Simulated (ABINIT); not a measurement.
Planning a run of ABINIT 10.8.3 on CsI (Pm-3m). The input:

```
acell 3*1.0 Angstrom
rprim 
  4.566700000000 0.000000000000 0.000000000000
  0.000000000000 4.566700000000 0.000000000000
  0.000000000000 0.000000000000 4.566700000000
ntypat 2
znucl 55 53
natom 2
typat 1 2
xred 
  0.000000000000 0.000000000000 0.000000000000
  0.500000000000 0.500000000000 0.500000000000
pp_dirpath "pseudos"
pseudos "Cs.upf, I.upf"
ecut 31
ngkpt 4 4 4
nshiftk 1
shiftk 0 0 0
kptopt 1
chksymbreak 0
istwfk *1
occopt 1
irdwfk 1
optdriver 4
nband 257
gwcalctyp 0
ecutsigx 31
symsigma 1
nkptgw 2
kptgw 
  0.5000000000 0.5000000000 0.0000000000
  0.0000000000 0.0000000000 0.0000000000
bdgw 
  6 10
  6 11
ecuteps 6
irdscr 1
ppmodel 1
indata_prefix "in"
outdata_prefix "out"
tmpdata_prefix "tmp"
```

```sh
OMP_NUM_THREADS=1 mpirun -n 4 abinit run.abi > log
```

Estimate wall time and host memory on 4 MPI ranks of Arm Neoverse V1, shared host.

It took 99 s; on shared hardware allow 49 s to 3.3 min. Peak host memory was 2.4 GiB.

[Paths, hosts, dates, memory and timing lines, banners, echoed tables and standing remarks are left out of the program output.]

[Logs are printed without paths, hosts, clocks, repeated set-up lines and the standing remarks that a program may print on its own settings, such as how far it seeks lower states.]

[Runs of the session that timed out or met a known fault of the program may be left out.]

[Hosts, paths, dates, database ids (printed as entryN), source tags and the programs' standing remarks are cut or masked in the printed files.]

[G0W0 gaps are taken among the corrected bands and points alone; a level outside them can change the order at an edge.]

[Where the unnamed code stands beside ABINIT at settings called matched, ABINIT's density can come from a denser mesh and the files from another edition; pairs whose starting gaps differed by over 0.03 eV were left out, so agreement reads better than it is.]
